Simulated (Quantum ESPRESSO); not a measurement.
# BeS (F-43m): phonons against volume, part 2 of 8

Wanted: mode Grüneisen parameters of BeS and a free-energy fit over volumes.

Measurements to reproduce:
- heat capacity C_P per formula unit 34.2 J/mol/K and bulk modulus 105 GPa near room temperature (given in “High-Throughput Prediction of Finite-Temperature Properties using the Quasi-Harmonic Approximation”, 2016, arXiv:1603.06924)

Quantum ESPRESSO 7.5; DFT PBE, scalar-relativistic, plane waves, GBRV ultrasoft pseudopotentials.

So far. Step 2 (Probe on a coarse mesh): The start is under 1.6 GPa at this level and looks like an insulator or semiconductor on this mesh.

The database entry behind the starting cell differs from later determinations by our own check (0.1 to 0.3 % short, probably kX units), so it need not match the best structure at ambient conditions.

### 3. Relaxation

Phonons are second derivatives about a minimum, so cell and atoms are relaxed first, inside the symmetry of the start.

File relax.in:

```
 &control
    calculation='vc-relax',
    prefix='x',
    outdir='./tmp',
    pseudo_dir='./pseudo',
    tprnfor=.true.,
    tstress=.true.,
    forc_conv_thr=2.0d-05,
    etot_conv_thr=1.0d-07,
    nstep=40,
 /
 &system
    ibrav=0,
    nat=2,
    ntyp=2,
    ecutwfc=45.0,
    ecutrho=270.0,
    occupations='fixed',
    nbnd=7,
 /
 &electrons
    conv_thr=1.0d-11,
    mixing_beta=0.7,
    electron_maxstep=100,
 /
 &ions
 /
 &cell
    press_conv_thr=0.1,
 /
ATOMIC_SPECIES
 Be      9.0122  Be.upf
 S      32.0600  S.upf
CELL_PARAMETERS angstrom
     0.000000000    2.425000000    2.425000000
     2.425000000    0.000000000    2.425000000
     2.425000000    2.425000000    0.000000000
ATOMIC_POSITIONS crystal
 Be     0.000000000   0.000000000   0.000000000
 S      0.250000000   0.250000000   0.250000000
K_POINTS automatic
 8 8 8 0 0 0
```

Started as:

```sh
OMP_NUM_THREADS=1 mpirun -n 4 pw.x -nk 4 -in relax.in > relax.out
```

What it wrote:

```text
[banner, memory and clock lines left out]
Program PWSCF v.7.5

     Message from routine setup:
     using ibrav=0 with symmetry is DISCOURAGED, use correct ibrav instead

     G-vector sticks info

     bravais-lattice index     =            0
     lattice parameter (alat)  =       6.4808  a.u.
     unit-cell volume          =     192.4695 (a.u.)^3
     number of atoms/cell      =            2
     number of atomic types    =            2
     number of electrons       =        10.00
     number of Kohn-Sham states=            7
     kinetic-energy cutoff     =      45.0000  Ry
     charge density cutoff     =     270.0000  Ry
     scf convergence threshold =      1.0E-11
     mixing beta               =       0.7000
     number of iterations used =            8  plain     mixing
     energy convergence thresh.=      1.0E-07
     force convergence thresh. =      2.0E-05
     press convergence thresh. =      1.0E-01
     Exchange-correlation=  SLA  PW   PBX  PBC
                           (   1   4   3   4   0   0   0)
     nstep                     =           40

     celldm(1)=   6.480755  celldm(2)=   0.000000  celldm(3)=   0.000000
     celldm(4)=   0.000000  celldm(5)=   0.000000  celldm(6)=   0.000000

     crystal axes: (cart. coord. in units of alat)
               a(1) = (   0.000000   0.707107   0.707107 )
               a(2) = (   0.707107   0.000000   0.707107 )
               a(3) = (   0.707107   0.707107   0.000000 )

     reciprocal axes: (cart. coord. in units 2 pi/alat)
               b(1) = ( -0.707107  0.707107  0.707107 )
               b(2) = (  0.707107 -0.707107  0.707107 )
               b(3) = (  0.707107  0.707107 -0.707107 )

     PseudoPot. # 1 for Be read from file:
     ./pseudo/Be.upf
     Pseudo is Ultrasoft, Zval =  4.0
     Using radial grid of  769 points,  6 beta functions with:
                l(1) =   0
                l(2) =   0
                l(3) =   0
                l(4) =   1
                l(5) =   1
                l(6) =   2
     Q(r) pseudized with 10 coefficients,  rinner =    1.000   1.000   1.000
                                                       1.000   1.000

     PseudoPot. # 2 for S  read from file:
     ./pseudo/S.upf
     Pseudo is Ultrasoft + core correction, Zval =  6.0
     Using radial grid of  907 points,  6 beta functions with:
                l(1) =   0
                l(2) =   0
                l(3) =   1
                l(4) =   1
                l(5) =   2
                l(6) =   2
     Q(r) pseudized with  8 coefficients,  rinner =    1.300   1.300   1.300
                                                       1.300   1.300

     atomic species   valence    mass     pseudopotential
     Be                4.00     9.01220     Be( 1.00)
     S                 6.00    32.06000     S ( 1.00)

     24 Sym. Ops. (no inversion) found

   Cartesian axes

     site n.     atom                  positions (alat units)
         1        Be     tau(   1) = (   0.0000000   0.0000000   0.0000000  )
         2        S      tau(   2) = (   0.3535534   0.3535534   0.3535534  )

     number of k points=    29
                       cart. coord. in units 2pi/alat
        k(    1) = (   0.0000000   0.0000000   0.0000000), wk =   0.0039062
        k(    2) = (   0.0883883   0.0883883  -0.0883883), wk =   0.0312500
        k(    3) = (   0.1767767   0.1767767  -0.1767767), wk =   0.0312500
        k(    4) = (   0.2651650   0.2651650  -0.2651650), wk =   0.0312500
        k(    5) = (  -0.3535534  -0.3535534   0.3535534), wk =   0.0156250
        k(    6) = (   0.1767767   0.0000000   0.0000000), wk =   0.0234375
        k(    7) = (   0.2651650   0.0883883  -0.0883883), wk =   0.0937500
        k(    8) = (   0.3535534   0.1767767  -0.1767767), wk =   0.0937500
        k(    9) = (  -0.2651650  -0.4419417   0.4419417), wk =   0.0937500
        k(   10) = (  -0.1767767  -0.3535534   0.3535534), wk =   0.0937500
        k(   11) = (  -0.0883883  -0.2651650   0.2651650), wk =   0.0937500
        k(   12) = (   0.0000000  -0.1767767   0.1767767), wk =   0.0468750
        k(   13) = (   0.3535534   0.0000000   0.0000000), wk =   0.0234375
        k(   14) = (   0.4419417   0.0883883  -0.0883883), wk =   0.0937500
        k(   15) = (  -0.1767767  -0.5303301   0.5303301), wk =   0.0937500
        k(   16) = (  -0.0883883  -0.4419417   0.4419417), wk =   0.0937500
[...]
Dense  grid:    14331 G-vectors     FFT dimensions: (  36,  36,  36)

     Smooth grid:     7799 G-vectors     FFT dimensions: (  27,  27,  27)

     Initial potential from superposition of free atoms

     starting charge       9.9998, renormalised to      10.0000
     Starting wfcs are    9 randomized atomic wfcs

     per-process dynamical memory:    20.9 Mb

     Self-consistent Calculation

     iteration #  1     ecut=    45.00 Ry     beta= 0.70
     Davidson diagonalization with overlap
     ethr =  1.00E-02,  avg # of iterations =  3.6

     Threshold (ethr) on eigenvalues was too large:
     Diagonalizing with lowered threshold

     Davidson diagonalization with overlap
     ethr =  4.23E-04,  avg # of iterations =  2.3

     total energy              =     -52.49757306 Ry
     estimated scf accuracy    <       0.04362665 Ry

     iteration #  2     ecut=    45.00 Ry     beta= 0.70
     Davidson diagonalization with overlap
     ethr =  4.36E-04,  avg # of iterations =  2.0

     total energy              =     -52.50146502 Ry
     estimated scf accuracy    <       0.00245207 Ry

     iteration #  3     ecut=    45.00 Ry     beta= 0.70
     Davidson diagonalization with overlap
     ethr =  2.45E-05,  avg # of iterations =  4.2

     total energy              =     -52.50184004 Ry
     estimated scf accuracy    <       0.00013431 Ry

     iteration #  4     ecut=    45.00 Ry     beta= 0.70
     Davidson diagonalization with overlap
     ethr =  1.34E-06,  avg # of iterations =  4.5

     total energy              =     -52.50187402 Ry
     estimated scf accuracy    <       0.00000831 Ry

     iteration #  5     ecut=    45.00 Ry     beta= 0.70
     Davidson diagonalization with overlap
     c_bands:  1 eigenvalues not converged
     ethr =  8.31E-08,  avg # of iterations =  4.1

     total energy              =     -52.50187785 Ry
     estimated scf accuracy    <       0.00000147 Ry

     iteration #  6     ecut=    45.00 Ry     beta= 0.70
     Davidson diagonalization with overlap
     ethr =  1.47E-08,  avg # of iterations =  2.2

     total energy              =     -52.50187832 Ry
     estimated scf accuracy    <       0.00000020 Ry

[...]
b(3) = (  0.703179  0.703179 -0.703179 )

     PseudoPot. # 1 for Be read from file:
     ./pseudo/Be.upf
     Pseudo is Ultrasoft, Zval =  4.0
     Using radial grid of  769 points,  6 beta functions with:
                l(1) =   0
                l(2) =   0
                l(3) =   0
                l(4) =   1
                l(5) =   1
                l(6) =   2
     Q(r) pseudized with 10 coefficients,  rinner =    1.000   1.000   1.000
                                                       1.000   1.000

     PseudoPot. # 2 for S  read from file:
     ./pseudo/S.upf
     Pseudo is Ultrasoft + core correction, Zval =  6.0
     Using radial grid of  907 points,  6 beta functions with:
                l(1) =   0
                l(2) =   0
                l(3) =   1
                l(4) =   1
                l(5) =   2
                l(6) =   2
     Q(r) pseudized with  8 coefficients,  rinner =    1.300   1.300   1.300
                                                       1.300   1.300

     atomic species   valence    mass     pseudopotential
     Be                4.00     9.01220     Be( 1.00)
     S                 6.00    32.06000     S ( 1.00)

     24 Sym. Ops. (no inversion) found

   Cartesian axes

     site n.     atom                  positions (alat units)
         1        Be     tau(   1) = (   0.0000000   0.0000000   0.0000000  )
         2        S      tau(   2) = (   0.3555285   0.3555285   0.3555285  )

     number of k points=    29
                       cart. coord. in units 2pi/alat
[...]
k(   22) = (   0.3515893   0.1757946  -0.0000000), wk =   0.0937500
        k(   23) = (  -0.2636920  -0.4394866   0.6152813), wk =   0.1875000
        k(   24) = (  -0.1757946  -0.3515893   0.5273839), wk =   0.0937500
        k(   25) = (  -0.1757946  -0.5273839   0.7031786), wk =   0.0937500
        k(   26) = (  -0.0878973  -0.4394866   0.6152813), wk =   0.1875000
        k(   27) = (   0.0000000  -0.3515893   0.5273839), wk =   0.0937500
        k(   28) = (  -0.7031786   0.1757946   0.0000000), wk =   0.0468750
        k(   29) = (  -0.7031786   0.3515893  -0.0000000), wk =   0.0234375

     Dense  grid:    14649 G-vectors     FFT dimensions: (  36,  36,  36)

     Smooth grid:     7943 G-vectors     FFT dimensions: (  27,  27,  27)

     Initial potential from superposition of free atoms

     starting charge       9.9998, renormalised to      10.0000
     Starting wfcs are    9 randomized atomic wfcs

     per-process dynamical memory:    32.8 Mb

     Self-consistent Calculation

[...]
c_bands:  1 eigenvalues not converged
[...]
total energy              =     -52.50205954 Ry
[...]
iteration #  6     ecut=    45.00 Ry     beta= 0.70
     Davidson diagonalization with overlap
     ethr =  1.35E-08,  avg # of iterations =  3.4

     total energy              =     -52.50205998 Ry
     estimated scf accuracy    <       0.00000067 Ry

     iteration #  7     ecut=    45.00 Ry     beta= 0.70
     Davidson diagonalization with overlap
     ethr =  6.65E-09,  avg # of iterations =  2.0

     total energy              =     -52.50206010 Ry
     estimated scf accuracy    <          1.3E-10 Ry

     iteration #  8     ecut=    45.00 Ry     beta= 0.70
     Davidson diagonalization with overlap
     ethr =  1.35E-12,  avg # of iterations =  9.3

     total energy              =     -52.50206011 Ry
     estimated scf accuracy    <          3.7E-09 Ry

     iteration #  9     ecut=    45.00 Ry     beta= 0.70
     Davidson diagonalization with overlap
     ethr =  1.35E-12,  avg # of iterations =  3.2

     total energy              =     -52.50206011 Ry
     estimated scf accuracy    <          5.7E-10 Ry

     iteration # 10     ecut=    45.00 Ry     beta= 0.70
     Davidson diagonalization with overlap
     ethr =  1.35E-12,  avg # of iterations =  2.8

     total energy              =     -52.50206011 Ry
     estimated scf accuracy    <          1.5E-11 Ry

     iteration # 11     ecut=    45.00 Ry     beta= 0.70
     Davidson diagonalization with overlap
     ethr =  1.47E-13,  avg # of iterations =  1.9

     total energy              =     -52.50206011 Ry
     estimated scf accuracy    <          3.3E-12 Ry

     iteration # 12     ecut=    45.00 Ry     beta= 0.70
     Davidson diagonalization with overlap
     ethr =  1.00E-13,  avg # of iterations =  2.0

     total energy              =     -52.50206011 Ry
     estimated scf accuracy    <          4.7E-13 Ry

     iteration # 13     ecut=    45.00 Ry     beta= 0.70
     Davidson diagonalization with overlap
     ethr =  1.00E-13,  avg # of iterations =  1.0

     End of self-consistent calculation

          k = 0.0000 0.0000 0.0000 (   965 PWs)   bands (ev):

[...]
k = 0.2637 0.2637-0.2637 (  1002 PWs)   bands (ev):

[...]
k = 0.1758 0.0000-0.0000 (   982 PWs)   bands (ev):

[...]
k = 0.2637 0.0879-0.0879 (   988 PWs)   bands (ev):

[...]
k = 0.3516 0.1758-0.1758 (   998 PWs)   bands (ev):

[...]
k = 0.3516 0.0000-0.0000 (   998 PWs)   bands (ev):

[...]
k = 0.4395 0.0879-0.0879 (  1002 PWs)   bands (ev):

[...]
k =-0.0000-0.3516 0.3516 (  1003 PWs)   bands (ev):

[...]
k = 0.5274 0.0000-0.0000 (  1006 PWs)   bands (ev):

[...]
k =-0.0879-0.6153 0.6153 (  1001 PWs)   bands (ev):

[...]
k =-0.0000-0.5274 0.5274 (   999 PWs)   bands (ev):

[...]
k =-0.7032-0.0000 0.0000 (   982 PWs)   bands (ev):

[...]
k = 0.3516 0.1758-0.0000 (   998 PWs)   bands (ev):

   -93.5351  -7.2248   1.8352   3.2211   4.2221  10.8343  12.5496

          k =-0.2637-0.4395 0.6153 (  1005 PWs)   bands (ev):

   -93.5351  -6.6966   0.7039   2.6917   3.7620  11.3017  12.0995

          k =-0.1758-0.3516 0.5274 (   982 PWs)   bands (ev):

   -93.5350  -6.4328   0.1652   2.5962   3.5226  11.4107  11.8548

          k =-0.1758-0.5274 0.7032 (  1012 PWs)   bands (ev):

   -93.5351  -6.5057   0.9441   2.4978   2.9619  10.0560  11.5975

          k =-0.0879-0.4395 0.6153 (  1001 PWs)   bands (ev):

   -93.5351  -6.2276   0.7469   1.7510   2.7789  10.6707  12.8806

          k = 0.0000-0.3516 0.5274 (  1003 PWs)   bands (ev):

   -93.5351  -6.3203   0.8109   1.6009   3.1632  11.2606  12.8676

          k =-0.7032 0.1758 0.0000 (   992 PWs)   bands (ev):

   -93.5350  -6.1482   0.6249   2.2558   2.3626   9.6756  11.2633

          k =-0.7032 0.3516-0.0000 (   992 PWs)   bands (ev):

   -93.5350  -6.1221   1.1326   1.5371   2.0515  11.7615  13.6892

     highest occupied, lowest unoccupied level (ev):     5.3149    8.4642

!    total energy              =     -52.50206011 Ry
     estimated scf accuracy    <          2.4E-14 Ry

     The total energy is the sum of the following terms:
     one-electron contribution =     -16.92504524 Ry
     hartree contribution      =       8.03394595 Ry
     xc contribution           =     -13.56597475 Ry
     ewald contribution        =     -30.04498607 Ry

     convergence has been achieved in  13 iterations

     Forces acting on atoms (cartesian axes, Ry/au):

     atom    1 type  1   force =     0.00000000   -0.00000000   -0.00000000
     atom    2 type  2   force =     0.00000000   -0.00000000   -0.00000000

     Total force =     0.000000     Total SCF correction =     0.000000

     Computing stress (Cartesian axis) and pressure

          total   stress  (Ry/bohr**3)                   (kbar)     P=        0.06
   0.00000041   0.00000000  -0.00000000            0.06        0.00       -0.00
   0.00000000   0.00000041   0.00000000            0.00        0.06        0.00
  -0.00000000   0.00000000   0.00000041           -0.00        0.00        0.06

     XML data file, charge density, pseudopotentials, collected wavefunctions
```

Wall time 9.6 s (4 MPI ranks of Arm Neoverse V1, shared host).

Relaxation path:

```csv
step,energy less that of the first step (eV),largest force (eV/Å),volume (Å³)
1,0.0000,0.0000,28.52
2,-0.0018,0.0000,28.76
3,-0.0024,0.0000,29.00
4,-0.0024,0.0000,29.00
5,-0.0025,0.0000,29.00
```

```csv
"conventional cell, symmetrised",before,after,change
a (Å),4.850,4.877,+0.6 %
b (Å),4.850,4.877,+0.6 %
c (Å),4.850,4.877,+0.6 %
volume (Å³/atom),14.26,14.50,+1.7 %
```

Final coordinates:

```
CELL_PARAMETERS angstrom
0.00000 2.43855 2.43855
2.43855 0.00000 2.43855
2.43855 2.43855 0.00000
ATOMIC_POSITIONS crystal
Be 0.00000 0.00000 0.00000
S 0.25000 0.25000 0.25000
```

This step gave:

- volume per atom: 14.50 Å³
- pressure: 0.006000 GPa
- gap on the k-mesh: 3.149 eV

After the last step pw.x solved the final cell once more on a basis chosen for it, which moves the energy without moving the atoms.

(Continued in part 3 of 8.)

[Logs are printed without paths, hosts, clocks, repeated set-up lines and the standing remarks that a program may print on its own settings, such as how far it seeks lower states.]

[Hosts, paths, dates, database ids (printed as entryN), source tags and the programs' standing remarks are cut or masked in the printed files.]

[A step with changed settings may run another functional than the one named; its input shows which.]

[Of the runs on displaced cells, only some may be shown.]
